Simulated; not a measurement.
# Optical spectrum of PtI2 (model structure), level by level, part 2 of 2

Aim: to see which settings the spectrum of PtI2 (model structure) depends on, and what each costs. The structure is a model built here, which may or may not match a known phase.

DFT, PBE, plane-wave PAW, default files, scalar-relativistic, independent-particle optical response without local fields.

So far. Step 4 (Functional r2SCAN): The strongest peak goes from 4.85 to 5.44 eV, at 2.1 times the base run's time. Step 6 (Coarser mesh, 6×6×1): The strongest peak stays at 4.85 eV, in 53 % of the base run's time.

**7. Functional PBEsol**

The cell stays as it is, so only the potential changes with the functional.

This step: DFT, PBEsol, plane-wave PAW, default files, scalar-relativistic, independent-particle optical response without local fields.

Contents of input.yaml:

```yaml
crystal:
  lattice:
    - [4.0620472057, -2.9e-09, 0.0]
    - [2.0310236054, 3.5178360701, 0.0]
    - [0.0, 0.0, 18.09]
  atoms:
    - { symbol: Pt, position: [0.0, 0.0, 0.5] }
    - { symbol: I, position: [0.3333333333, 0.3333333333, 0.5853942392] }
    - { symbol: I, position: [0.6666666667, 0.6666666667, 0.4146057608] }
kpoints:
  mp_grid: { grid: [10, 10, 1] }
scf:
  occupations: { method: fermi_dirac, width: 0.05 }
hamiltonian:
  xc: pbesol
  pseudopotentials: { kind: paw }
output:
  optics:
    e_range: [0, 12]
    de: 0.05
    sigma: 0.1
    drude_damping: 0.1
    nscf_kmesh: { grid: [18, 18, 1] }
    bands: { spectra_wanted_up_to: 12 }
```

Started as:

```console
> dft run input.yaml --threads 4 --pin off --max-ram 8192MiB --backend cpu --events-out ev --progress --plain --runs-dir out
```

Numbers of over 12 decimals in the logs are rounded to 6 here.

The program printed:

```text
[...]
Crystal: 3 atoms, lattice volume = 258.499 Å³
Basis set: ecut = 420 eV, 5017 PW (Γ)
Bands: 32, of which v1, the nominal top of the filled ones, is band 26 counted from 1 (25 counted from 0)
[...]
k-points: 14 of 100
[...]
SCF 1 converged in 12 iterations: F = -27247.979942 eV  dr2 = 5.46e-12
[...]
SCF converged after 12 iterations
Free energy (F): -27247.979942 eV
[...]
Fermi energy:    0.597571 eV
[...]
(head of the table of spectra)
# intraband_term = drude
# n_periodic_directions = 2
[...]
# eps1_interband_at_0_completed(xx yy zz) = 49.564340 49.564340 3.524549
# k_sum = mesh_cells
# eps2_relative_error = 0.0010
# drude_weight_relative_error = 0.0070
# eps1_interband_at_0_relative_error = 0.0049
# f_sum_interband_n_eff(xx yy zz) = 24.057323 24.057323 24.940111
# f_sum_interband_n_eff_momentum_only(xx yy zz) = 16.789285 16.789285 17.455286
# fermi_ev = 0.591879
# fermi_mp_grid = 18 18 1
# fermi_mp_shift = 0 0 0
# occupation_method = fermi_dirac
# smearing_width_ev = 5e-2
# drude_damping_ev = 1e-1
[...]
# drude_plasma_energy_ev(xx yy zz) = 2.379847 2.379847 0.000000
# f_sum_intraband_n_eff(xx yy zz) = 1.061800 1.061800 0.000000
# f_sum_n_eff(xx yy zz) = 25.119123 25.119123 24.940111 of n_electrons = 52.000000
```

The job ended after 38 s (4 threads of Intel Xeon Platinum 8488C (Sapphire Rapids), shared host; peak memory 1.7 GiB).

Read-outs, printed or worked out from the files:

| Quantity | Value |
| --- | --- |
| strongest absorbance peak | 4.838 eV |
| peak absorbance | 19.35 % |
| bands summed | 70 |
| spectra valid up to | 16.99 eV |
| program's estimate of the k-sum error in Im epsilon | 0.1 % |
| electrons in the f-sum | 25.12 |

The absorbance of the free sheet has structure finer than the step of the table below, so its rows give means over 0.25 eV, whole bins alone (the curve runs from 0.3 to 12 eV). Peaks (eV: height): base run 2.600: 7.22, 3.500: 7.64, 4.850: 18.9, 7.000: 11.3, 9.050: 14.3, 10.200: 14.7, 10.850: 14.3; functional PBEsol 2.550: 7.17, 3.500: 7.51, 4.850: 19.3, 7.000: 11.2, 9.050: 13.8, 10.150: 14.2, 10.800: 14.6.

The runs together. Table of absorbance of the free sheet by photon energy; means over each step:

```
photon energy (eV)  base run (%)  functional PBEsol (%)
              0.50          8.69                   9.14
              0.75          1.15                   1.23
              1.00         0.510                  0.521
              1.25         0.329                  0.336
              1.50         0.357                  0.388
              1.75          2.29                   2.46
              2.00          6.22                   6.24
              2.25          5.26                   5.28
              2.50          6.53                   6.58
              2.75          5.14                   5.04
              3.00          3.60                   3.58
              3.25          4.28                   4.21
              3.50          6.52                   6.45
              3.75          1.59                   1.64
              4.00         0.729                  0.791
              4.25          5.13                   6.62
              4.50          16.2                   17.1
              4.75          18.6                   19.1
              5.00          16.2                   15.0
              5.25          10.8                   10.9
              5.50          7.07                   7.13
              5.75          6.19                   5.96
              6.00          6.01                   5.57
              6.25          6.98                   7.24
              6.50          9.59                   9.78
              6.75          9.37                   9.22
              7.00          10.8                   10.7
              7.25          9.77                   9.52
              7.50          7.33                   7.32
              7.75          7.47                   7.59
              8.00          8.09                   8.33
              8.25          7.24                   7.68
              8.50          7.79                   8.31
              8.75          9.38                   9.96
              9.00          13.1                   13.2
              9.25          11.8                   11.6
              9.50          10.7                   10.9
              9.75          11.9                   11.9
             10.00          13.8                   13.8
             10.25          13.0                   12.5
             10.50          9.74                   9.46
             10.75          12.7                   13.0
             11.00          10.7                   10.1
             11.25          8.50                   8.08
             11.50          8.77                   8.56
             11.75          8.25                   7.95
```

The strongest peak goes from 4.85 to 4.84 eV, at about the same cost.

**8. Runs side by side**

Missteps, static runs and runs along another axis are left out of this table.

Times are for 4 threads of Intel Xeon Platinum 8488C (Sapphire Rapids), shared host. Results by setting:

```
no.                  run  strongest absorbance peak (eV)  time  memory (GiB)
  1             spectrum                           4.854  38 s           1.8
  2    functional r2SCAN                           5.438  81 s           2.2
  3  coarser mesh, 6×6×1                           4.854  20 s           1.3
  4    functional PBEsol                           4.838  38 s           1.7
```

**9. Results**

```yaml
strongest_absorbance_peak: 4.85 eV
peak_absorbance: 18.9 %
```

**Reading.** In the base run the highest peak of the absorbance, the carriers’ rise at the lowest energies apart, is 18.9 % of normally incident light, at 4.85 eV (E ∥ x, up to 12 eV). The carriers' damping of 0.1 eV is typed, not computed; it shapes the response at the lowest energies. The run has no spin polarisation; magnetic order or correlation, untested here, could change the spectrum. Spin-orbit coupling is left out although heavy atoms are present. In the base run the cell is 18.1 Å high, and the in-plane polarisability is (ε − 1) times that height over 4π; a run in another cell uses its own height. The Fermi-Dirac width of 0.05 eV acts as an electron temperature of 580 K in the carriers' term.

[Logs are printed without paths, hosts, clocks, repeated set-up lines and the standing remarks that a program may print on its own settings, such as how far it seeks lower states.]

[Hosts, paths, dates, database ids (printed as entryN), source tags and the programs' standing remarks are cut or masked in the printed files.]
